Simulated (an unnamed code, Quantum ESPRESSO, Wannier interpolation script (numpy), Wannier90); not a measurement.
# Spin Hall response of ZrH, part 3 of 3

How well does ZrH turn a charge current into a spin current?

Quantum ESPRESSO and Wannier90; PBE, plane waves, spinors with spin–orbit coupling; Wannier interpolation.

So far. Step 8 (Berry-phase sums): The model follows the run's bands within 1.5 eV of the Fermi energy to 5.5 meV r.m.s. and 28 meV at worst, inside the 50 and 400 meV that were set as limits. Step 8 (Berry-phase sums): On the meshes from coarse to fine the spin Hall component z:xy at 300 K reads -56, -56 and -56 (hbar/e) S/cm. The last step changes it by under 1 %, so at the Fermi energy the sum has settled for this model.

## Step 9: Spin Hall conductivity by postw90

Level of this step: PBE plane-wave DFT on spinors with spin-orbit coupling, PseudoDojo norm-conserving fully relativistic potentials; Wannier interpolation, rigid bands, intrinsic parts (Wannier90).

postw90 gives one component by its own formula, as a check of size and sign.

File w.win:

```
(the same file with)
berry = true
berry_task = shc
shc_method = qiao
berry_kmesh = 30 30 30
shc_alpha = 1
shc_beta = 2
shc_gamma = 3
kubo_adpt_smr = false
kubo_smr_fixed_en_width = 0.05
fermi_energy_min = 11.1695
fermi_energy_max = 13.1695
fermi_energy_step = 0.1
```

On the command line:

```bash
$ OMP_NUM_THREADS=1 mpirun -n 4 postw90.x w > shc.out
```

What it wrote:

```text
[excerpt: banners, tables of k-points and intermediate centres left out]
                                    SYSTEM
                                    ------
                              Lattice Vectors (Ang)
                    a_1    -1.643908   1.643908   2.504399
                    a_2     1.643908  -1.643908   2.504399
                    a_3     1.643908   1.643908  -2.504399
                   Unit Cell Volume:      27.07189  (Ang^3)
                        Reciprocal-Space Vectors (Ang^-1)
                    b_1    -0.000000   1.911051   1.254430
                    b_2     1.911051  -0.000000   1.254430
                    b_3     1.911051   1.911051  -0.000000
 *----------------------------------------------------------------------------*
 |   Site       Fractional Coordinate          Cartesian Coordinate (Ang)     |
 +----------------------------------------------------------------------------+
 | zr   1   0.00000   0.00000   0.00000   |    0.00000   0.00000   0.00000    |
 | h    1   0.75000   0.25000   0.50000   |    0.00000   1.64391   1.25220    |
 *----------------------------------------------------------------------------*
 *-------------------------------- POSTW90 -----------------------------------*
 |  Number of Wannier Functions               :                20             |
 |  Number of electrons per state             :                 1             |
 |  Scissor shift applied to conduction bands :             0.000             |
 |  Number of valence bands                   :       not defined             |
 |  Fermi energy     :      21 steps from   11.169 to   13.169 eV             |
 |  Output verbosity (1=low, 5=high)          :                 1             |
 |  Timing Level (1=low, 5=high)              :                 1             |
[... cut ...]
 +----------------------------------------------------------------------------+
 | Completeness relation is fully satisfied [Eq. (B1), PRB 56, 12847 (1997)]  |
 +----------------------------------------------------------------------------+
 |                  b_k Vectors (Ang^-1) and Weights (Ang^2)                  |
 |                  ----------------------------------------                  |
 |            No.         b_k(x)      b_k(y)      b_k(z)        w_b           |
 |            ---        --------------------------------     --------        |
 +----------------------------------------------------------------------------+
 |                           b_k Directions (Ang^-1)                          |
 |                           -----------------------                          |
 |            No.           x           y           z                         |
 |            ---        --------------------------------                     |
 +----------------------------------------------------------------------------+
 Reading restart information from file w.chk :
 written on   at 01:59:40 ... done
 Reading overlaps from w.mmn in get_AA_R
 Reading spin matrices from w.spn in get_SS_R : Created
 Reading spin matrices from w.spn in get_SHC_R : Created
 Reading overlaps from w.mmn in get_SHC_R
 Properties calculated in module  b e r r y
   * Spin Hall Conductivity
     Qiao's SHC (Phys.Rev.B 98.214402)
     Fermi energy scan
 Calculation started
 Interpolation grid: 30 30 30
 Using fixed smearing
       fixed smearing width    0.050 eV
 Output data files related to Spin Hall conductivity:
   * w-shc-fermiscan.dat
 All done: postw90 exiting
```

T = 0 K, mesh [30, 30, 30]. The spin Hall conductivity, z:xy by shift of the Fermi energy, zero at the Fermi energy typed for the model:

| shift of the Fermi energy (eV) | spin Hall conductivity, z:xy ((hbar/e) S/cm) |
| --- | --- |
| -1.000 | 68.4 |
| -0.900 | 114 |
| -0.800 | 99.4 |
| -0.700 | 7.7 |
| -0.600 | -4.1 |
| -0.500 | -61 |
| -0.400 | -85.9 |
| -0.300 | -70.4 |
| -0.200 | -49 |
| -0.100 | -49.2 |
| 0.000 | -52.8 |
| 0.100 | -57.5 |
| 0.200 | -76 |
| 0.300 | -90.8 |
| 0.400 | -206 |
| 0.500 | -326 |
| 0.600 | -439 |
| 0.700 | -451 |
| 0.800 | -536 |
| 0.900 | -500 |
| 1.000 | -421 |

The scan is centred on the Fermi energy typed for the model. At zero temperature and on this coarse mesh it is a rough check: at zero shift it gives -52.8, and the dense sum at 300 K gave -56.2 for this component. The two also damp close pairs of states differently (0.05 and 0.02 eV), which matters where spin–orbit splittings are that small.

## Step 10: Size in conductance quanta

The volume an atom is 13.54 Å³, and its cube root, d = 2.38 Å, serves as a length scale. One conductance quantum over that length gives (e²/h)/d = 3.874×10⁻⁵ S / 2.38×10⁻⁸ cm = 1628 S/cm. The computed -56 (ħ/e) × S/cm is -0.03 of that. For a sample with a resistivity of 50 μΩ cm (σ = 2×10⁴ S/cm, a value assumed for the example) the spin Hall angle, θ = (2e/ħ) σ_s/σ, would be 2 × -56/20000 = -0.56 %; authors who leave out the factor 2 quote half of that.

## Step 11: Results

| Item | Value |
| --- | --- |
| spin Hall conductivity z:xy (spin:current,field) at 300 K | -56 (hbar/e) S/cm |
| orbital Hall conductivity z:xy at 300 K, atom-centred L of d and f shells and p of p-block atoms | 3123 (hbar/e) S/cm |
| Wannier functions | 20, miss along the path 5.5 meV r.m.s. near the Fermi energy |

In words: The spin Hall conductivity z:xy is -56 (hbar/e) S/cm, a small value. Within ±1.0 eV this spin Hall component is largest in size, about -625, with the Fermi energy shifted by 0.85 eV, and it changes sign in that range; away from zero shift the mesh wasn't checked. The largest component of the tensor is another one, x:yz with -120 on the last mesh and -119 on the one before. The curvature on the map reaches about 11 Å². Only the intrinsic part is computed; wherever there are carriers, scattering adds side-jump and skew parts of either sign. The cell comes from a database of computed structures and need not be a phase that has been made.

[Logs and program files are shortened in this print: banners, set-up blocks, solver, clock and traceback lines can be left out without a mark of their own.]

[Logs are printed without paths, hosts, clocks, repeated set-up lines and the standing remarks that a program may print on its own settings, such as how far it seeks lower states.]

[Hosts, paths, dates, database ids (printed as entryN), source tags and the programs' standing remarks are cut or masked in the printed files.]

[Where a cell is said to come from a database of computed structures, the database is the Materials Project.]

[Lattice constants of own cells that a recipe calls measured were typed without a cited source.]

[This study's Quantum ESPRESSO runs used version 7.5.]
